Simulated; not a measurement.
# RhPb (P6/mmm): cost and accuracy of phonon frequencies

Aim: how much do the phonons of RhPb (P6/mmm) hang on the functional and the potentials, and what does each cost?

Calculated with an electronic-structure code; DFT PBEsol, scalar-relativistic, plane waves, PAW; PAW set soft_1, in the first sound run; inputs show where later runs differ.

This is a report of a sequence of runs, with most program output left out.

In doubt: masses and optical values from hybrid runs of this build are listed as unsure (step 10), which would bear on masses and optical spectra.

## (1) The starting structure

It takes space group P6/mmm (No. 191, hexagonal). The conventional cell has a = 5.678 Å, b = 5.678 Å, c = 4.428 Å, α = 90.00°, β = 90.00°, γ = 120.00°. Nearest to Rh lie 6 Pb at 2.75 to 2.84 Å and 4 Rh at 2.84 Å. Nearest to Pb lie 6 Rh at 2.75 Å. Pb has 6 Rh at 2.84 Å nearest. Farther neighbours are not listed.

## (2) Relaxation

The cell and atoms are relaxed, since residual forces and stress would shift the frequencies.

input.yaml

```yaml
crystal:
  lattice:
    - [5.678, 0.0, 0.0]
    - [-2.839, 4.9172922427, 0.0]
    - [0.0, 0.0, 4.428]
  atoms:
    - { symbol: Rh, position: [0.5, 0.0, 0.0] }
    - { symbol: Rh, position: [0.5, 0.5, 0.0] }
    - { symbol: Rh, position: [0.0, 0.5, 0.0] }
    - { symbol: Pb, position: [0.3333333333, 0.6666666667, 0.5] }
    - { symbol: Pb, position: [0.6666666667, 0.3333333333, 0.5] }
    - { symbol: Pb, position: [0.0, 0.0, 0.0] }
kpoints:
  mp_grid: { grid: [9, 9, 8] }
hamiltonian:
  xc: pbesol
  pseudopotentials: { kind: paw, paw: { folder: soft_1 }, xc_functional: pbe }
scf:
  occupations: { method: gaussian, width: 0.1 }
output:
  forces: true
  stress: true
  eigenvalues: true
relax:
  adjacent_minimum: "off"
  f_tol: 0.005
  max_steps: 80
  cell: { stress_tol: 0.05 }
```

Launch:

```
> dft run input.yaml --threads 16 --pin off --max-ram 61440MiB --backend cuda --events-out ev --progress --plain --runs-dir out --max-vram 78GiB
```

Wall time 3.8 s (1 × NVIDIA GB200 with 16 threads of Arm Neoverse V2, shared host); peak memory 1.1 GiB.

Relaxation path:

```csv
step,energy less that of the first step (eV),largest force component (eV/Å),pressure (GPa),volume (Å³)
1,0.0000,0.0000,-0.27,123.63
2,0.0003,0.0000,0.61,122.82
3,-0.0016,0.0000,-0.01,123.39
4,-0.0016,0.0000,-0.01,123.39
```

The log counts 1 steps on a newly chosen plane-wave basis, not all of them marked here; energy and pressure can jump at such steps. Relaxation step 2 was tried and not accepted.

The run keeps the 24 symmetry operations that it works with, so distortions that break them were not tested.

```csv
"conventional cell, symmetrised",before,after,change
a (Å),5.678,5.664,-0.2 %
b (Å),5.678,5.664,-0.2 %
c (Å),4.428,4.440,+0.3 %
volume (Å³/atom),20.61,20.56,-0.2 %
```

The relaxed structure:

```
Rh Pb
1.0
     5.66441    0.00000    0.00000
    -2.83220    4.90552    0.00000
     0.00000    0.00000    4.44042
Rh Pb
3 3
Direct
  0.50000 0.00000 0.00000
  0.50000 0.50000 0.00000
  0.00000 0.50000 0.00000
  0.33333 0.66667 0.50000
  0.66667 0.33333 0.50000
  0.00000 0.00000 0.00000
```

Numbers from this step:

```yaml
pressure: -0.01210 GPa
volume_per_atom: 20.56 Å³
gap_on_the_k_mesh: 0 eV
```

In this step the volume went from 20.61 to 20.56 Å³/atom.

## (3) Relaxing to small forces for the phonons

Phonons need a cell at rest on their own settings, so the relaxation is repeated with tight tolerances on forces and stress on the k mesh and occupations of the first response run.

Changes to input.yaml since step 2:

```diff
@@ -2,5 +2,5 @@
   lattice:
-    - [5.678, 0.0, 0.0]
-    - [-2.839, 4.9172922427, 0.0]
-    - [0.0, 0.0, 4.428]
+    - [5.6644060435, 0.0, 0.0]
+    - [-2.8322030218, 4.905519531, 0.0]
+    - [0.0, 0.0, 4.4404232343]
   atoms:
@@ -13,3 +13,3 @@
 kpoints:
-  mp_grid: { grid: [9, 9, 8] }
+  mp_grid: { grid: [10, 10, 8] }
 hamiltonian:
@@ -18,3 +18,3 @@
 scf:
-  occupations: { method: gaussian, width: 0.1 }
+  occupations: { method: methfessel_paxton, width: 0.2 }
 output:
@@ -25,4 +25,4 @@
   adjacent_minimum: "off"
-  f_tol: 0.005
-  max_steps: 80
-  cell: { stress_tol: 0.05 }
+  f_tol: 0.001
+  max_steps: 60
+  cell: { stress_tol: 0.01 }
```

It took 3.9 s on 1 × NVIDIA GB200 with 16 threads; peak memory 1.1 GiB; 10 s of CPU time.

Little changed from the start: no atom moved by 0.005 Å and no cell edge by 0.1 %.

This step gave:

- pressure: 0.001339 GPa

The forces vanish by symmetry and the pressure is 0.001 GPa, within the tolerances set. The cell now holds 20.56 Å³/atom.

## (4) Phonons at this level, cutoff 420 eV, k-mesh 10×10×8

Phonons at the base level, against which the other rungs are read.

input.yaml, the sections that differ from step 3:

```yaml
crystal:
  lattice:
    - [5.6635539329, 0.0, 0.0]
    - [-2.8317769665, 4.9047815816, 0.0]
    - [0.0, 0.0, 4.4409039009]
  atoms:
    - { symbol: Rh, position: [0.5, 0.0, 0.0] }
    - { symbol: Rh, position: [0.5, 0.5, 0.0] }
    - { symbol: Rh, position: [0.0, 0.5, 0.0] }
    - { symbol: Pb, position: [0.3333333333, 0.6666666667, 0.5] }
    - { symbol: Pb, position: [0.6666666667, 0.3333333333, 0.5] }
    - { symbol: Pb, position: [0.0, 0.0, 0.0] }
output:
  eigenvalues: true
phonons:
  method: dfpt
# kpoints, hamiltonian, scf: as in step 3
# relax: removed
```

Wall time 6.2 s (1 × NVIDIA GB200 with 16 threads); peak memory 3.5 GiB.

Numbers from this step:

- sum-rule residual before enforcement: 5.25e-5 eV/Å²
- point group: 6/mmm
- highest optical mode at the zone centre (no LO-TO term): 223.9 cm⁻¹
- lowest optical zone-centre mode: -84.7 cm⁻¹

Patterns of degenerate modes are one choice out of their space. Modes at Γ, with each element's share of the kinetic energy (negative means imaginary):

```csv
mode,frequency (cm⁻¹),symmetry,Rh %,Pb %
1,-84.7,B1u,100,0
2,0.0,acoustic,33,67
3,0.0,acoustic,33,67
4,0.0,acoustic,33,67
5,57.6,A2u,11,89
6,74.9,E1u,12,88
7,74.9,E1u,12,88
8,99.5,E2u,100,0
9,99.5,E2u,100,0
10,114.0,E2g,0,100
11,114.0,E2g,0,100
12,122.2,E1u,61,39
13,122.2,E1u,61,39
14,135.8,B1g,0,100
15,193.3,A2u,56,44
16,193.6,E1u,94,6
17,193.6,E1u,94,6
18,223.9,B2u,100,0
```

Displacements in mode 1 (-84.7 cm⁻¹), the largest set to 1:
```
Rh1  1.00  0.00  0.00
Rh2 -0.50 -0.87  0.00
Rh3 -0.50  0.87  0.00
Pb4  0.00  0.00  0.00
Pb5  0.00  0.00  0.00
Pb6  0.00  0.00  0.00
```

Displacements in mode 5 (57.6 cm⁻¹), the largest set to 1:
```
Rh1  0.00  0.00 -0.30
Rh2  0.00  0.00 -0.30
Rh3  0.00  0.00 -0.30
Pb4  0.00  0.00 -0.27
Pb5  0.00  0.00 -0.27
Pb6  0.00  0.00  1.00
```

Acoustic zeros apart, the lowest mode solved is imaginary, 84.7i cm⁻¹, so the energy falls along it.

## (5) Relaxation at the next level, cutoff 420 eV, k-mesh 10×10×8

LDA is the simplest rung. It overbinds, so a smaller cell is to be expected. The cell is relaxed at this level first, starting from the base cell; the level goes from PBEsol, PAW; PAW set soft_1 to LDA, PAW; PAW set soft_1.

This step: DFT LDA, scalar-relativistic, plane waves, PAW; PAW set soft_1.

Changes to input.yaml since step 4:

```diff
@@ -15,3 +15,3 @@
 hamiltonian:
-  xc: pbesol
+  xc: lda
   pseudopotentials: { kind: paw, paw: { folder: soft_1 }, xc_functional: pbe }
@@ -20,4 +20,9 @@
 output:
+  forces: true
+  stress: true
   eigenvalues: true
-phonons:
-  method: dfpt
+relax:
+  adjacent_minimum: "off"
+  f_tol: 0.001
+  max_steps: 60
+  cell: { stress_tol: 0.01 }
```

The job ended after 4.8 s (1 × NVIDIA GB200 with 16 threads; peak memory 1.1 GiB; 13 s of CPU time).

Step by step:

```csv
step,energy less that of the first step (eV),largest force component (eV/Å),pressure (GPa),volume (Å³)
1,0.0000,0.0000,-3.28,123.36
2,0.0778,0.0000,7.10,115.09
3,-0.0323,0.0000,-0.32,120.62
4,-0.0327,0.0000,0.00,120.34
5,-0.0318,0.0000,0.00,120.34
```

The log counts 1 steps on a newly chosen plane-wave basis, not all of them marked here; energy and pressure can jump at such steps. Relaxation step 2 was tried and not accepted.

Forces are held to the 24 operations that the run works with; a distortion that breaks them can't arise in this run.

```csv
"conventional cell, symmetrised",before,after,change
a (Å),5.664,5.619,-0.8 %
b (Å),5.664,5.619,-0.8 %
c (Å),4.441,4.401,-0.9 %
volume (Å³/atom),20.56,20.06,-2.4 %
```

Final coordinates:

```cif
data_structure
_symmetry_space_group_name_H-M 'P 1'
_symmetry_Int_Tables_number 1
_cell_length_a 5.6193
_cell_length_b 5.6193
_cell_length_c 4.4007
_cell_angle_alpha 90.000
_cell_angle_beta 90.000
_cell_angle_gamma 120.000
_cell_volume 120.34
loop_
_atom_site_label
_atom_site_type_symbol
_atom_site_fract_x
_atom_site_fract_y
_atom_site_fract_z
_atom_site_occupancy
Rh1 Rh 0.50000 0.00000 0.00000 1
Rh2 Rh 0.50000 0.50000 0.00000 1
Rh3 Rh 0.00000 0.50000 0.00000 1
Pb4 Pb 0.33333 0.66667 0.50000 1
Pb5 Pb 0.66667 0.33333 0.50000 1
Pb6 Pb 0.00000 0.00000 0.00000 1
```

Numbers from this step:

```
pressure        : -0.001694 GPa
volume per atom : 20.06 Å³
```

The volume is 20.06 Å³/atom, -2.4 % against the base level.

## (6) Phonons at this level, cutoff 420 eV, k-mesh 10×10×8 (run 2)

Phonons at this level's own cell.

input.yaml, the sections that differ from step 5:

```yaml
crystal:
  lattice:
    - [5.6192677796, 0.0, 0.0]
    - [-2.8096338898, 4.8664286478, 0.0]
    - [0.0, 0.0, 4.4007132955]
  atoms:
    - { symbol: Rh, position: [0.5, 0.0, 0.0] }
    - { symbol: Rh, position: [0.5, 0.5, 0.0] }
    - { symbol: Rh, position: [0.0, 0.5, 0.0] }
    - { symbol: Pb, position: [0.3333333333, 0.6666666667, 0.5] }
    - { symbol: Pb, position: [0.6666666667, 0.3333333333, 0.5] }
    - { symbol: Pb, position: [0.0, 0.0, 0.0] }
output:
  eigenvalues: true
phonons:
  method: dfpt
# kpoints, hamiltonian, scf: as in step 5
# relax: removed
```

Run time: 6 s. Hardware: 1 × NVIDIA GB200 with 16 threads; peak memory 3.4 GiB; 20 s of CPU time.

The highest optical mode at the zone centre (no LO-TO term) is 231.6 cm⁻¹, +7.6 cm⁻¹ against the base run, at a volume -2.4 % from the base. Acoustic zeros apart, the lowest mode solved is imaginary, 88.3i cm⁻¹, so the energy falls along it.

## (7) Relaxation at the next level, cutoff 500 eV, k-mesh 10×10×8

The meta-GGA r2SCAN uses the kinetic energy density and often gives cells nearer experiment than a GGA. The cell is relaxed at this level first, starting from the base cell; the level goes from PBEsol, PAW; PAW set soft_1 to r2SCAN, PAW; PAW set soft_1, with a cutoff of 500 eV.

This step: DFT r2SCAN, scalar-relativistic, plane waves, PAW; PAW set soft_1.

input.yaml

```yaml
crystal:
  lattice:
    - [5.6635539329, 0.0, 0.0]
    - [-2.8317769665, 4.9047815816, 0.0]
    - [0.0, 0.0, 4.4409039009]
  atoms:
    - { symbol: Rh, position: [0.5, 0.0, 0.0] }
    - { symbol: Rh, position: [0.5, 0.5, 0.0] }
    - { symbol: Rh, position: [0.0, 0.5, 0.0] }
    - { symbol: Pb, position: [0.3333333333, 0.6666666667, 0.5] }
    - { symbol: Pb, position: [0.6666666667, 0.3333333333, 0.5] }
    - { symbol: Pb, position: [0.0, 0.0, 0.0] }
kpoints:
  mp_grid: { grid: [10, 10, 8] }
hamiltonian:
  xc: r2scan
  pseudopotentials: { kind: paw, paw: { folder: soft_1 } }
scf:
  occupations: { method: methfessel_paxton, width: 0.2 }
output:
  forces: true
  stress: true
  eigenvalues: true
relax:
  adjacent_minimum: "off"
  f_tol: 0.001
  max_steps: 60
  cell: { stress_tol: 0.01 }
```

Elapsed: 6 s, on 1 × NVIDIA GB200 with 16 threads; peak memory 1.2 GiB; 17 s of CPU time.

Step by step:

```csv
step,energy less that of the first step (eV),largest force component (eV/Å),pressure (GPa),volume (Å³)
1,0.0000,0.0000,2.45,123.36
2,0.0347,0.0000,-3.74,129.85
3,-0.0174,0.0000,-0.17,125.85
4,-0.0175,0.0000,0.00,125.68
5,-0.0178,0.0000,0.00,125.68
```

The log counts 1 steps on a newly chosen plane-wave basis, not all of them marked here; energy and pressure can jump at such steps. Relaxation step 2 was tried and not accepted.

Forces are held to the 24 operations that the run works with; a distortion that breaks them can't arise in this run.

```csv
"conventional cell, symmetrised",before,after,change
a (Å),5.664,5.705,+0.7 %
b (Å),5.664,5.705,+0.7 %
c (Å),4.441,4.459,+0.4 %
volume (Å³/atom),20.56,20.95,+1.9 %
```

The relaxed structure:

```xyz
6
Lattice="5.7046 0.0000 0.0000 -2.8523 4.9403 0.0000 0.0000 0.0000 4.4594" Properties=species:S:1:pos:R:3 pbc="T T T"
Rh    2.8523    0.0000    0.0000
Rh    1.4262    2.4702    0.0000
Rh   -1.4262    2.4702    0.0000
Pb    0.0000    3.2936    2.2297
Pb    2.8523    1.6468    2.2297
Pb    0.0000    0.0000    0.0000
```

The volume is 20.95 Å³/atom, +1.9 % against the base level.

## (8) Phonons at this level, cutoff 500 eV, k-mesh 10×10×8

input.yaml, the sections that differ from step 7:

```yaml
crystal:
  lattice:
    - [5.7046240906, 0.0, 0.0]
    - [-2.8523120453, 4.9403493815, 0.0]
    - [0.0, 0.0, 4.4594440267]
  atoms:
    - { symbol: Rh, position: [0.5, 0.0, 0.0] }
    - { symbol: Rh, position: [0.5, 0.5, 0.0] }
    - { symbol: Rh, position: [0.0, 0.5, 0.0] }
    - { symbol: Pb, position: [0.3333333333, 0.6666666667, 0.5] }
    - { symbol: Pb, position: [0.6666666667, 0.3333333333, 0.5] }
    - { symbol: Pb, position: [0.0, 0.0, 0.0] }
output:
  eigenvalues: true
phonons:
  method: dfpt
# kpoints, hamiltonian, scf: as in step 7
# relax: removed
```

The job ended after 2.3 min (1 × NVIDIA GB200 with 16 threads; peak memory 7.8 GiB).

The highest optical mode at the zone centre (no LO-TO term) is 217.8 cm⁻¹, -6.1 cm⁻¹ against the base run, at a volume +1.9 % from the base. Acoustic zeros apart, the lowest mode solved is imaginary, 86.5i cm⁻¹, so the energy falls along it.

## (9) Relaxation at the next level, cutoff 420 eV, k-mesh 6×6×6

A screened hybrid mixes in a quarter of short-range exact exchange, which tends to open gaps and stiffen bonds; exact exchange is dear, so it runs on a coarser k mesh. The cell is relaxed at this level first, starting from the base cell; the level goes from PBEsol, PAW; PAW set soft_1 to HSE06, PAW; PAW set soft_1, with a 6×6×6 k mesh.

This step: DFT HSE06, scalar-relativistic, plane waves, PAW; PAW set soft_1.

input.yaml

```yaml
crystal:
  lattice:
    - [5.6635539329, 0.0, 0.0]
    - [-2.8317769665, 4.9047815816, 0.0]
    - [0.0, 0.0, 4.4409039009]
  atoms:
    - { symbol: Rh, position: [0.5, 0.0, 0.0] }
    - { symbol: Rh, position: [0.5, 0.5, 0.0] }
    - { symbol: Rh, position: [0.0, 0.5, 0.0] }
    - { symbol: Pb, position: [0.3333333333, 0.6666666667, 0.5] }
    - { symbol: Pb, position: [0.6666666667, 0.3333333333, 0.5] }
    - { symbol: Pb, position: [0.0, 0.0, 0.0] }
kpoints:
  mp_grid: { grid: [6, 6, 6] }
hamiltonian:
  xc: hse06
  pseudopotentials: { kind: paw, paw: { folder: soft_1 } }
scf:
  occupations: { method: methfessel_paxton, width: 0.2 }
output:
  forces: true
  stress: true
  eigenvalues: true
relax:
  adjacent_minimum: "off"
  f_tol: 0.001
  max_steps: 60
  cell: { stress_tol: 0.01 }
```

The job ended after 59 s (1 × NVIDIA GB200 with 16 threads; peak memory 5.3 GiB; 7.8 min of CPU time).

Step by step:

```csv
step,energy less that of the first step (eV),largest force component (eV/Å),pressure (GPa),volume (Å³)
1,0.0000,0.0000,0.53,123.36
2,0.0026,0.0000,-0.98,124.87
3,-0.0029,0.0000,-0.04,123.92
4,-0.0029,0.0000,0.00,123.88
5,-0.0032,0.0000,0.00,123.88
```

The log counts 1 steps on a newly chosen plane-wave basis, not all of them marked here; energy and pressure can jump at such steps. Relaxation step 2 was tried and not accepted.

The run keeps the 24 symmetry operations that it works with, so distortions that break them were not tested.

```csv
"conventional cell, symmetrised",before,after,change
a (Å),5.664,5.685,+0.4 %
b (Å),5.664,5.685,+0.4 %
c (Å),4.441,4.426,-0.3 %
volume (Å³/atom),20.56,20.65,+0.4 %
```

Final coordinates:

```xyz
6
Lattice="5.6853 0.0000 0.0000 -2.8427 4.9236 0.0000 0.0000 0.0000 4.4255" Properties=species:S:1:pos:R:3 pbc="T T T"
Rh    2.8427    0.0000    0.0000
Rh    1.4213    2.4618    0.0000
Rh   -1.4213    2.4618    0.0000
Pb    0.0000    3.2824    2.2128
Pb    2.8427    1.6412    2.2128
Pb    0.0000    0.0000    0.0000
```

The volume is 20.65 Å³/atom, +0.4 % against the base level.

## (10) Phonons at this level, cutoff 420 eV, k-mesh 6×6×6

Phonons at this level's own cell. They come from finite displacements.

input.yaml, the sections that differ from step 9:

```yaml
crystal:
  lattice:
    - [5.6853313304, 0.0, 0.0]
    - [-2.8426656652, 4.923641361, 0.0]
    - [0.0, 0.0, 4.4255169132]
  atoms:
    - { symbol: Rh, position: [0.5, 0.0, 0.0] }
    - { symbol: Rh, position: [0.5, 0.5, 0.0] }
    - { symbol: Rh, position: [0.0, 0.5, 0.0] }
    - { symbol: Pb, position: [0.3333333333, 0.6666666667, 0.5] }
    - { symbol: Pb, position: [0.6666666667, 0.3333333333, 0.5] }
    - { symbol: Pb, position: [0.0, 0.0, 0.0] }
output:
  eigenvalues: true
phonons:
  method: fd
  supercell: [1, 1, 1]
# kpoints, hamiltonian, scf: as in step 9
# relax: removed
```

The job ended after 32 s (1 × NVIDIA GB200 with 16 threads; peak memory 6.1 GiB).

The highest optical mode at the zone centre (no LO-TO term) is 231.1 cm⁻¹, +7.2 cm⁻¹ against the base run, at a volume +0.4 % from the base. Acoustic zeros apart, the lowest mode solved is imaginary, 49.3i cm⁻¹, so the energy falls along it.

## (11) The series together

Times are for 1 × NVIDIA GB200 with 16 threads of Arm Neoverse V2, shared host. The runs compared:

```csv
no.,level,highest optical mode at the zone centre (no LO-TO term) (cm⁻¹),volume per atom (Å³),lowest optical zone-centre mode (cm⁻¹),time,memory (GiB)
1,"PBEsol, PAW; PAW set soft_1",223.9,20.56,-84.7,6.2 s,3.5
2,"LDA, PAW; PAW set soft_1",231.6,20.06,-88.3,6 s,3.4
3,"r2SCAN, PAW; PAW set soft_1",217.8,20.95,-86.47,2.3 min,7.8
4,"HSE06, PAW; PAW set soft_1",231.1,20.65,-49.32,32 s,6.1
```

## (12) The ladder

All rungs together, with their cost.

Cost is the CPU time of the rung's last relaxation and its phonon run, which differ in method or in what they compute, so the costs are not like for like, without the time of the graphics card. Ladder, by row:

```csv
level,volume (Å³/atom),gap on mesh (eV),highest optical mode at Γ (cm⁻¹),"lowest solved mode, acoustic zeros apart (cm⁻¹)",highest frequency (cm⁻¹),zero-point energy (eV/cell),mean ε∞,core-minutes
"PBEsol, PAW; PAW set soft_1",20.56,0,223.9,-84.7,–,–,–,0.5
"LDA, PAW; PAW set soft_1",20.06,0,231.6,-88.3,–,–,–,0.5
"r2SCAN, PAW; PAW set soft_1",20.95,0,217.8,-86.5,–,–,–,25
"HSE06, PAW; PAW set soft_1",20.65,0,231.1,-49.3,–,–,–,10
```

## (13) Summary of results

| Quantity | Value |
| --- | --- |
| highest optical mode at the zone centre (no LO-TO term), PBEsol, PAW; PAW set soft_1 | 224 cm⁻¹ |
| highest optical mode at the zone centre (no LO-TO term), LDA, PAW; PAW set soft_1 | 232 cm⁻¹ |
| highest optical mode at the zone centre (no LO-TO term), r2SCAN, PAW; PAW set soft_1 | 218 cm⁻¹ |
| highest optical mode at the zone centre (no LO-TO term), HSE06, PAW; PAW set soft_1 | 231 cm⁻¹ |

What this shows: Across the rungs the highest optical mode at the zone centre (no LO-TO term) spans 218 cm⁻¹ (r2SCAN, PAW; PAW set soft_1) to 232 cm⁻¹ (LDA, PAW; PAW set soft_1), a spread of 6.1 % of the base value, while the cell spans 20.06 (LDA, PAW; PAW set soft_1) to 20.95 Å³/atom (r2SCAN, PAW; PAW set soft_1). The structure has imaginary modes at every level. The lowest optical mode at Γ spans -88 cm⁻¹ (LDA, PAW; PAW set soft_1) to -49 cm⁻¹ (HSE06, PAW; PAW set soft_1) (negative means imaginary). Each level has its own relaxed cell, and hybrids run on coarser k meshes. With no gap, or one that is small against the smearing, the frequencies hang on the k mesh and the smearing, most of all near Kohn anomalies. The phonon runs are without spin polarisation, although the cell has an odd electron count. Spin-orbit coupling is left out, which can matter for the heavy elements here. The PAW files were made for PBE and serve the other functionals too. A phonon run warned that its eigensolver left some bands unconverged in a pass. These are harmonic frequencies at zero temperature: anharmonic shifts, linewidths and thermal expansion are left out.

[Logs are printed without paths, hosts, clocks, repeated set-up lines and the standing remarks that a program may print on its own settings, such as how far it seeks lower states.]

[Hosts, paths, dates, database ids (printed as entryN), source tags and the programs' standing remarks are cut or masked in the printed files.]
